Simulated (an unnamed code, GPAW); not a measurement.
## Optical response of a layer of MoSeS (model structure)

Aim: how much light one layer of MoSeS (model structure) absorbs, and at which energies. The cell was made here by substitution or stacking, whether or not such a phase is known. The cell is first relaxed with the unnamed code.

Program: GPAW 26.7.0. Level of theory: DFT, LDA, plane-wave PAW (GPAW data sets), scalar-relativistic, RPA, optical limit. Results are calculated unless marked as measured.

**1. The starting structure**

The cell holds 3 atoms: 1 Mo, 1 Se and 1 S. Cell: a = 3.277 Å, b = 3.277 Å, c = 30.191 Å, α = 90.0°, β = 90.0°, γ = 60.0°. The S of the upper face replaced by Se in a single layer of MoS2. Vacuum lies along c. The height across the vacuum is the one that the program set for its solve, not the one typed.

**2. Relaxation**

Spectra hang on bond lengths, so the cell is first brought to its minimum.

This step: DFT, LDA, plane-wave PAW, default files, scalar-relativistic, relaxation (unnamed code).

input.yaml

```yaml
crystal:
  lattice:
    - [3.2771978011, 0.0, 0.0]
    - [1.6385989006, 2.838136549, 0.0]
    - [0.0, 0.0, 19.08115]
  atoms:
    - { symbol: Mo, position: [0.6666666667, 0.6666666667, 0.50016713] }
    - { symbol: Se, position: [0.0, 0.0, 0.58373247] }
    - { symbol: S, position: [0.0, 0.0, 0.41626753] }
  periodic: [true, true, false]
kpoints:
  mp_grid: { grid: [8, 8, 1] }
scf:
  occupations: { method: fermi_dirac, width: 0.05 }
hamiltonian:
  xc: lda
output:
  forces: true
  stress: true
  write_density: true
  write_potential: true
  elf: true
  volumetric_format: npy
relax:
  f_tol: 0.02
  max_steps: 50
  cell: {}
```

Launch:

```
$ dft run input.yaml --threads 1 --pin off --max-ram 4096MiB --backend cpu --events-out ev --progress --plain --runs-dir out
```

Numbers of over 12 decimals in the logs are rounded to 6 here.

What it wrote:

```text
Warning: crystal.periodic: the lattice vector that does not repeat stood 0.000° off the slab's normal, 19.081 Å along it as the deck builds it. The run solves the slab on a vector along the normal, 30.191 Å long, with every atom where it was (on the deck's vector they left 15.89 Å outside them, and the widest stretch free of ions among them is 1.60 Å). A fractional position that the run reports is one of the run's ce [...]
crystal.periodic: the lattice vector that does not repeat stood 0.000° off the slab's normal, 19.081 Å along it as the deck builds it. The run solves the slab on a vector along the normal, 30.191 Å long, with every atom where it was (on the deck's vector they left 15.89 Å outside them, and the widest stretch free of ions among them is 1.60 Å). A fractional position that the run reports is one of the run's cell, which [...]
Engine: dft, x86_64-unknown-linux-gnu
Pseudopotentials: kind: paw
Pseudopotential: Mo, paw, valence charge 14, recommended cutoff 420 eV (normal), Mo.paw
Pseudopotential: Se, paw, valence charge 16, recommended cutoff 420 eV (normal), Se.paw
Pseudopotential: S, paw, valence charge 6, recommended cutoff 420 eV (normal), S.paw
Functional definition: SPW92
  exchange = slater_x
  correlation = pw_c
Crystal: 3 atoms, lattice volume = 280.809 Å³
Basis set: ecut = 420 eV, 5561 PW (Γ)
Bands: 22, of which v1, the nominal top of the filled ones, is band 18 counted from 1 (17 counted from 0)
Symmetry: 6 space group operations
Space group: P3m1 (ITA 156), of the structure as read, at distance tolerance 6.5e-5 Å
k-points: 10 of 64 (time reversal used)
Non-local potential: Mo, projectors of the file, l = 0: 3, l = 1: 2, l = 2: 2, l = 3: 1
Non-local potential: Se, projectors of the file, l = 0: 2, l = 1: 2, l = 2: 3, l = 3: 1
Non-local potential: S, projectors of the file, l = 0: 2, l = 1: 2, l = 2: 2
PAW form: soft (Blöchl's): semilocal exchange-correlation on the pseudo side does not see the compensation charge
PAW frozen core: Mo, regenerated for the run's functional, and the local potential with it (the file was generated under x = pbe(κ = 0.804, μ = 0.219515), c = pbe(β = 0.066725))
PAW frozen core: Se, regenerated for the run's functional, and the local potential with it (the file was generated under x = pbe(κ = 0.804, μ = 0.219515), c = pbe(β = 0.066725))
PAW frozen core: S, regenerated for the run's functional, and the local potential with it (the file was generated under x = pbe(κ = 0.804, μ = 0.219515), c = pbe(β = 0.066725))
PAW one-centre angular grid: Mo, 590 points (default); XC on 64 Gauss nodes
PAW one-centre angular grid: Se, 590 points (default); XC on 64 Gauss nodes
PAW one-centre angular grid: S, 110 points (default); XC on 64 Gauss nodes
Initial density: superposition of atomic densities (neutral atoms: chi_scale 0, normalization atom), corrected by the library's trained network
Initial wavefunctions: pseudopotential atomic-orbital guess
Functional: x = slater, c = lda
SCF iter   1: F=—  HF=-11097.905649 eV  |F-HF|=—  |Δ(HF+E_count)|=         —  Δρ=4.18e-3  dr2=2.72e-1  ethr=1.77e-3  ⟨swp⟩=14.2  Hψ=1793  notcnv=0
preconditioner: auto → Resta (q_TF=auto, 1.937 Å⁻¹)  ε∞=2.5  [insulator: Δε(μ)=1.599 eV  Ē_g=7.740 eV  σ=0.050 eV  W_gap=1.00  n_scr=18 (ndim 8)  ℏωp=9.4 eV  f_vac=0.769  D(μ)=0.00/eV (n_scr^D=0)  ε∞_Penn≈2.5  vacuum switching on, ρ_ref=4.3e-3 e/Å³]
SCF iter   2: F=—  HF=-11097.942753 eV  |F-HF|=—  |Δ(HF+E_count)|=   3.71e-2  Δρ=4.77e-3  dr2=6.45e-1  ethr=7.56e-4  ⟨swp⟩=4.0  Hψ=464  notcnv=0  recentre
SCF iter   3: F=—  HF=-11097.885303 eV  |F-HF|=—  |Δ(HF+E_count)|=   5.74e-2  Δρ=1.99e-3  dr2=1.00e-2  ethr=7.56e-4  ⟨swp⟩=3.2  Hψ=368  notcnv=0
SCF iter   4: F=—  HF=-11097.886822 eV  |F-HF|=—  |Δ(HF+E_count)|=   1.52e-3  Δρ=5.24e-4  dr2=2.16e-3  ethr=2.78e-5  ⟨swp⟩=3.8  Hψ=521  notcnv=0
SCF iter   5: F=—  HF=-11097.886485 eV  |F-HF|=—  |Δ(HF+E_count)|=   3.37e-4  Δρ=1.96e-4  dr2=3.21e-4  ethr=5.99e-6  ⟨swp⟩=2.2  Hψ=289  notcnv=0
SCF iter   6: F=—  HF=-11097.886474 eV  |F-HF|=—  |Δ(HF+E_count)|=   1.10e-5  Δρ=2.45e-4  dr2=4.11e-4  ethr=8.92e-7  ⟨swp⟩=3.1  Hψ=475  notcnv=0
SCF iter   7: F=—  HF=-11097.886415 eV  |F-HF|=—  |Δ(HF+E_count)|=   5.90e-5  Δρ=2.33e-5  dr2=3.06e-6  ethr=8.92e-7  ⟨swp⟩=2.9  Hψ=320  notcnv=0
SCF iter   8: F=—  HF=-11097.886410 eV  |F-HF|=—  |Δ(HF+E_count)|=   5.06e-6  Δρ=1.14e-5  dr2=5.02e-7  ethr=8.51e-9  ⟨swp⟩=3.7  Hψ=516  notcnv=0
SCF iter   9: F=-11097.886410 eV  HF=-11097.886410 eV  |F-HF|=1.52e-8  |Δ(HF+E_count)|=   1.50e-7  Δρ=4.11e-6  dr2=6.38e-8  ethr=2.78e-10  ⟨swp⟩=15.9  Hψ=2178  notcnv=0
SCF 1 converged in 9 iterations: F = -11097.886410 eV  dr2 = 6.38e-8
  greatest PAW one-centre occupation: 1.000 electrons in one spin orbital (limit 2), on the Se atom at site 1 (counted from 0), in its partial waves of l = 2
relax step   1: F+E_penalty+E_count = -11097.88641009 eV  Δ(F+E_penalty+E_count) = +0.000e0 eV  max|allowed force component| = 2.393e0 eV/Å  Δτ_max = 0.0000 Å  P = -4.859 N/m  Ω = 280.809 Å³  fix = [c, alpha, beta]  reactions: c -0.000 N/m  (9 SCF iters, dr2 threshold 1.00e-7 eV, accepted)
Crystal: 3 atoms, lattice volume = 261.093 Å³
Basis set: ecut = 420 eV, 5069 PW (Γ)
Initial density: handed on by an earlier stage of this run
Initial wavefunctions: those handed on with the density
iter 1 solved again at ethr=4.20e-4 eV; its pass at ethr=3.10e-3 eV (dr2=1.51e-1 eV) is discarded
SCF iter   1: F=—  HF=-11098.078838 eV  |F-HF|=—  |Δ(HF+E_count)|=         —  Δρ=4.81e-3  dr2=1.55e-1  ethr=4.20e-4  ⟨swp⟩=2.4  Hψ=1924  notcnv=0
preconditioner: auto → Resta (q_TF=auto, 1.961 Å⁻¹)  ε∞=2.4  [insulator: Δε(μ)=1.865 eV  Ē_g=8.133 eV  σ=0.050 eV  W_gap=1.00  n_scr=18 (ndim 8)  ℏωp=9.7 eV  f_vac=0.765  D(μ)=0.00/eV (n_scr^D=0)  ε∞_Penn≈2.4  vacuum switching on, ρ_ref=4.8e-3 e/Å³]
SCF iter   2: F=—  HF=-11098.083923 eV  |F-HF|=—  |Δ(HF+E_count)|=   5.09e-3  Δρ=4.07e-3  dr2=3.48e-1  ethr=4.20e-4  ⟨swp⟩=3.7  Hψ=388  notcnv=0
SCF iter   3: F=—  HF=-11098.056182 eV  |F-HF|=—  |Δ(HF+E_count)|=   2.77e-2  Δρ=1.97e-3  dr2=1.43e-2  ethr=4.20e-4  ⟨swp⟩=3.0  Hψ=371  notcnv=0
SCF iter   4: F=—  HF=-11098.054942 eV  |F-HF|=—  |Δ(HF+E_count)|=   1.24e-3  Δρ=7.06e-4  dr2=1.42e-3  ethr=3.97e-5  ⟨swp⟩=2.5  Hψ=400  notcnv=0
SCF iter   5: F=—  HF=-11098.054921 eV  |F-HF|=—  |Δ(HF+E_count)|=   2.06e-5  Δρ=4.16e-4  dr2=8.88e-4  ethr=3.94e-6  ⟨swp⟩=3.0  Hψ=385  notcnv=0
SCF iter   6: F=—  HF=-11098.054831 eV  |F-HF|=—  |Δ(HF+E_count)|=   9.06e-5  Δρ=9.11e-5  dr2=1.10e-4  ethr=2.47e-6  ⟨swp⟩=2.6  Hψ=308  notcnv=0
[...]
Crystal: 3 atoms, lattice volume = 265.371 Å³
Basis set: ecut = 420 eV, 5249 PW (Γ)
iter 1 solved again at ethr=3.59e-5 eV; its pass at ethr=3.10e-3 eV (dr2=1.29e-2 eV) is discarded
SCF iter   1: F=—  HF=-11098.083876 eV  |F-HF|=—  |Δ(HF+E_count)|=         —  Δρ=1.52e-3  dr2=1.21e-2  ethr=3.59e-5  ⟨swp⟩=3.1  Hψ=1858  notcnv=0
preconditioner: auto → Resta (q_TF=auto, 1.956 Å⁻¹)  ε∞=2.4  [insulator: Δε(μ)=1.936 eV  Ē_g=8.068 eV  σ=0.050 eV  W_gap=1.00  n_scr=18 (ndim 8)  ℏωp=9.7 eV  f_vac=0.767  D(μ)=0.00/eV (n_scr^D=0)  ε∞_Penn≈2.4  vacuum switching on, ρ_ref=4.7e-3 e/Å³]
SCF iter   2: F=—  HF=-11098.084117 eV  |F-HF|=—  |Δ(HF+E_count)|=   2.41e-4  Δρ=1.04e-3  dr2=2.56e-2  ethr=3.35e-5  ⟨swp⟩=2.4  Hψ=343  notcnv=0
SCF iter   3: F=—  HF=-11098.082078 eV  |F-HF|=—  |Δ(HF+E_count)|=   2.04e-3  Δρ=6.26e-4  dr2=1.20e-3  ethr=3.35e-5  ⟨swp⟩=2.3  Hψ=307  notcnv=0
SCF iter   4: F=—  HF=-11098.081968 eV  |F-HF|=—  |Δ(HF+E_count)|=   1.10e-4  Δρ=1.88e-4  dr2=9.70e-5  ethr=3.34e-6  ⟨swp⟩=2.9  Hψ=370  notcnv=0
SCF iter   5: F=—  HF=-11098.081963 eV  |F-HF|=—  |Δ(HF+E_count)|=   5.10e-6  Δρ=9.05e-5  dr2=5.94e-5  ethr=2.70e-7  ⟨swp⟩=3.3  Hψ=406  notcnv=0
SCF iter   6: F=—  HF=-11098.081958 eV  |F-HF|=—  |Δ(HF+E_count)|=   5.80e-6  Δρ=3.20e-5  dr2=6.67e-6  ethr=1.65e-7  ⟨swp⟩=2.8  Hψ=332  notcnv=0
SCF iter   7: F=-11098.081957 eV  HF=-11098.081957 eV  |F-HF|=2.54e-7  |Δ(HF+E_count)|=   3.64e-7  Δρ=9.61e-6  dr2=2.73e-7  ethr=8.33e-10  ⟨swp⟩=15.0  Hψ=2381  notcnv=0
SCF 3 converged in 7 iterations: F = -11098.081957 eV  dr2 = 2.73e-7
relax step   3: F+E_penalty+E_count = -11098.08195745 eV  Δ(F+E_penalty+E_count) = -2.714e-2 eV  max|allowed force component| = 6.885e-2 eV/Å  Δτ_max = 0.0275 Å  P = -0.326 N/m  Ω = 265.371 Å³  energy of the carried Pulay correction = +4.370e-4 eV  fix = [c, alpha, beta]  reactions: c -0.000 N/m  (7 SCF iters, dr2 threshold 3.00e-7 eV, accepted)
[...]
relax step   4: F+E_penalty+E_count = -11098.08229997 eV  Δ(F+E_penalty+E_count) = -3.425e-4 eV  max|allowed force component| = 4.406e-3 eV/Å  Δτ_max = 0.0016 Å  P = -0.009 N/m  Ω = 264.677 Å³  energy of the carried Pulay correction = +4.572e-4 eV  fix = [c, alpha, beta]  reactions: c -0.000 N/m  (5 SCF iters, dr2 threshold 2.96e-7 eV, accepted)
Initial wavefunctions: pseudopotential atomic-orbital guess (no wavefunctions were taken with the density)
iter 1 solved again at ethr=1.44e-7 eV; its pass at ethr=3.10e-3 eV (dr2=5.17e-5 eV) is discarded
SCF iter   1: F=—  HF=-11098.081885 eV  |F-HF|=—  |Δ(HF+E_count)|=         —  Δρ=2.49e-5  dr2=4.62e-7  ethr=1.44e-7  ⟨swp⟩=6.5  Hψ=2931  notcnv=0
preconditioner: auto → Resta (q_TF=auto, 1.957 Å⁻¹)  ε∞=2.4  [insulator: Δε(μ)=1.948 eV  Ē_g=8.092 eV  σ=0.050 eV  W_gap=1.00  n_scr=18 (ndim 8)  ℏωp=9.7 eV  f_vac=0.767  D(μ)=0.00/eV (n_scr^D=0)  ε∞_Penn≈2.4  vacuum switching on, ρ_ref=4.7e-3 e/Å³]
SCF iter   2: F=—  HF=-11098.081879 eV  |F-HF|=—  |Δ(HF+E_count)|=   6.44e-6  Δρ=1.36e-5  dr2=3.16e-7  ethr=1.28e-9  ⟨swp⟩=3.3  Hψ=496  notcnv=0
SCF iter   3: F=—  HF=-11098.081879 eV  |F-HF|=—  |Δ(HF+E_count)|=   9.22e-8  Δρ=9.04e-6  dr2=8.59e-7  ethr=8.77e-10  ⟨swp⟩=3.5  Hψ=425  notcnv=0  recentre
SCF iter   4: F=—  HF=-11098.081879 eV  |F-HF|=—  |Δ(HF+E_count)|=   7.13e-8  Δρ=3.06e-6  dr2=3.44e-8  ethr=8.77e-10  ⟨swp⟩=2.6  Hψ=281  notcnv=0
SCF iter   5: F=—  HF=-11098.081879 eV  |F-HF|=—  |Δ(HF+E_count)|=   2.22e-9  Δρ=1.52e-6  dr2=1.33e-8  ethr=9.55e-11  ⟨swp⟩=3.1  Hψ=357  notcnv=0
SCF iter   6: F=—  HF=-11098.081879 eV  |F-HF|=—  |Δ(HF+E_count)|=  5.91e-10  Δρ=3.78e-7  dr2=3.66e-10  ethr=3.69e-11  ⟨swp⟩=2.5  Hψ=280  notcnv=0
SCF iter   7: F=—  HF=-11098.081879 eV  |F-HF|=—  |Δ(HF+E_count)|=  4.17e-10  Δρ=1.28e-7  dr2=8.52e-11  ethr=1.02e-12  ⟨swp⟩=3.7  Hψ=546  notcnv=0
SCF iter   8: F=-11098.081879 eV  HF=-11098.081879 eV  |F-HF|=2.18e-11  |Δ(HF+E_count)|=  1.09e-11  Δρ=4.36e-8  dr2=8.87e-12  ethr=1.00e-12  ⟨swp⟩=10.9  Hψ=1603  notcnv=0
SCF 5 converged in 8 iterations: F = -11098.081879 eV  dr2 = 8.87e-12
relax step   5: F+E_penalty+E_count = -11098.08187900 eV  Δ(F+E_penalty+E_count) = +4.210e-4 eV  max|allowed force component| = 4.581e-3 eV/Å  Δτ_max = 0.0000 Å  P = -0.010 N/m  Ω = 264.677 Å³  fix = [c, alpha, beta]  reactions: c -0.000 N/m  stress off target by 9.86e-3 N/m on what of the cell is left free  SCF on the basis re-selected at this cell (its energy is not comparable with the rows above)  (8 SCF iters)
basis re-selected at this cell: Δ(F+E_penalty+E_count) = +4.210e-4 eV, ΔP = -0.001 N/m vs the last step (what re-selecting the basis moved, of the pressure what is left beyond the Pulay correction that the steps carried, after the strain that the cell walked since its last selection, with what the two solves' SCF thresholds leave and, on support functions, any second-order correction that the steps lacked; it is no m [...]
WARN: The output density's exchange-correlation potential varies sharply where the density is thin. Do not read a vacuum level from v_tot or v_xc, or from such a field of the output density. On a cell that repeats whose density bears no net charge and no dipole along the vacuum's axis use v_es (v_loc + v_h of the components); under efield.dipole_correction with no amplitude use v_es + v_field, which holds any externa [...]
SCF converged after 8 iterations
Free energy (F): -11098.081879 eV
Harris-Foulkes:  -11098.081879 eV  (|F-HF|=2.18e-11)
Internal energy: -11098.081879 eV  (E = F + TS)
E sigma→0 (E₀):  -11098.081879 eV
Fermi energy:    -5.024284 eV
--- Per-component energies (eV) ---
  E_band       = -1106.867144
  E_kinetic    = 671.480131
  E_local      = -84630.894887  (includes V_loc(G=0)·N_el)
  E_nonlocal   = -411.770329
  E_hartree    = 41810.444534
  E_xc         = -384.015967
  E_vxc        = -417.146553  (∫ρ·V_xc dr)
  E_paw        = -5485.201350  (= ΣΔE_a)
  E_vpaw       = 60.575695  (= ΣTr[D̂ρ^β])
  E_aug_tail   = -0.000582  (compensation charges beyond the density's cutoff)
  E_ewald      = 37329.033194
  E_core_change = 2.843376  (= ΣΔE_core)
  E_smearing   = -0.000000  (= −TS)
  E_closure    = 0.000000  (closes the sum)
  Σ components = -11098.081879   (vs F -11098.081879, Δ=0.00e0)
--- Forces (eV/Å), atoms counted from 1 ---
  atom   1  Mo     0.00000000     0.00000000    -0.00194058
  atom   2  Se    -0.00000000     0.00000000     0.00434522
  atom   3  S     -0.00000000     0.00000000    -0.00311142
  max |Σ_I F_I| component: 7.07e-4 eV/Å
--- 2D stress c σ (N/m, compression-positive) ---
       -0.009857      -0.000000      -0.000000
       -0.000000      -0.009857      -0.000000
       -0.000000      -0.000000      -0.000000
  P = ½ c Tr σ = -0.0099 N/m
--- Band table (eV; the first three rows and the last of 10) ---
  k-point 0: bands = [... 14 lower, -7.9092, -7.0363, -7.0363, -5.9802, -2.8583, -2.8583, -2.4855, -2.4855]
  k-point 1: bands = [... 14 lower, -8.1859, -7.3209, -6.9373, -6.0509, -3.3529, -3.1293, -2.8466, -2.4526]
  k-point 2: bands = [... 14 lower, -8.2812, -7.3030, -7.2724, -6.5772, -3.9052, -3.3651, -2.9067, -1.8775]
  k-point 9: bands = [... 14 lower, -9.0897, -8.9433, -7.9020, -5.9911, -3.9740, -2.9167, -2.4766, -1.0699]
--- Relaxed structure (4 steps of the walk, 4 accepted, 1 SCFs on fresh bases) ---
  F+E_penalty+E_count = -11098.08187900 eV   max|allowed force component| = 4.581e-3 eV/Å   (the final SCF, on the basis selected at the relaxed cell)
  cell:  # Å, volume = 264.6774 Å³
    - [3.181672, -2.8026090393433715e-11, 0]
    - [1.590836, 2.755409, 0]
    - [0, 0, 30.190847279762]
  atoms:
    - { symbol: Mo, position: [0.666667, 0.666667, 0.314153] }
    - { symbol: Se, position: [-7.513348594559031e-19, -1.4626854739928925e-17, 0.370124] }
    - { symbol: S, position: [-4.828153134948697e-19, -1.4542841366826354e-17, 0.263856] }
```

The job ended after 23 s (1 thread of Intel Xeon Platinum 8488C (Sapphire Rapids), shared host; peak memory 0.5 GiB).

With the open boundary the program solves in a cell lengthened to 30.2 Å along the normal; volumes below are of that cell.

Relaxation path:

```csv
step,energy less that of the first step (eV),largest force component (eV/Å),volume (Å³)
1,0.0000,2.3933,280.81
2,-0.1684,1.1583,261.09
3,-0.1955,0.0688,265.37
4,-0.1959,0.0044,264.68
5*,-0.1955,0.0046,264.68
```

Relaxation steps marked * repeat the geometry before them on a plane-wave basis chosen anew for their cell, so energy and pressure can jump there.

The run keeps the 6 symmetry operations that it works with, so distortions that break them were not tested.

```csv
cell as run,before,after,change
a (Å),3.277,3.182,-2.9 %
b (Å),3.277,3.182,-2.9 %
```

The atoms that moved most (Å, along periodic axes as changes of fractional coordinates times the final cell, across vacuum about the mean position):

```csv
atom,dx,dy,dz,length
Mo1,0.000,0.000,-0.059,0.059
Se2,0.000,0.000,0.036,0.036
S3,0.000,0.000,0.023,0.023
```

The relaxed structure:

```
Mo Se S
1.0
     3.18167    0.00000    0.00000
     1.59084    2.75541    0.00000
     0.00000    0.00000   30.19085
Mo Se S
1 1 1
Direct
  0.66667 0.66667 0.31415
  0.00000 0.00000 0.37012
  0.00000 0.00000 0.26386
```

The relaxation ends with a largest force component of 0.0046 eV/Å.

(Part 1 of 2 ends here.)

[Machine, clock and banner lines and Python warnings are left out of the logs.]

[Logs are printed without paths, hosts, clocks, repeated set-up lines and the standing remarks that a program may print on its own settings, such as how far it seeks lower states.]

[Hosts, paths, dates, database ids (printed as entryN), source tags and the programs' standing remarks are cut or masked in the printed files.]
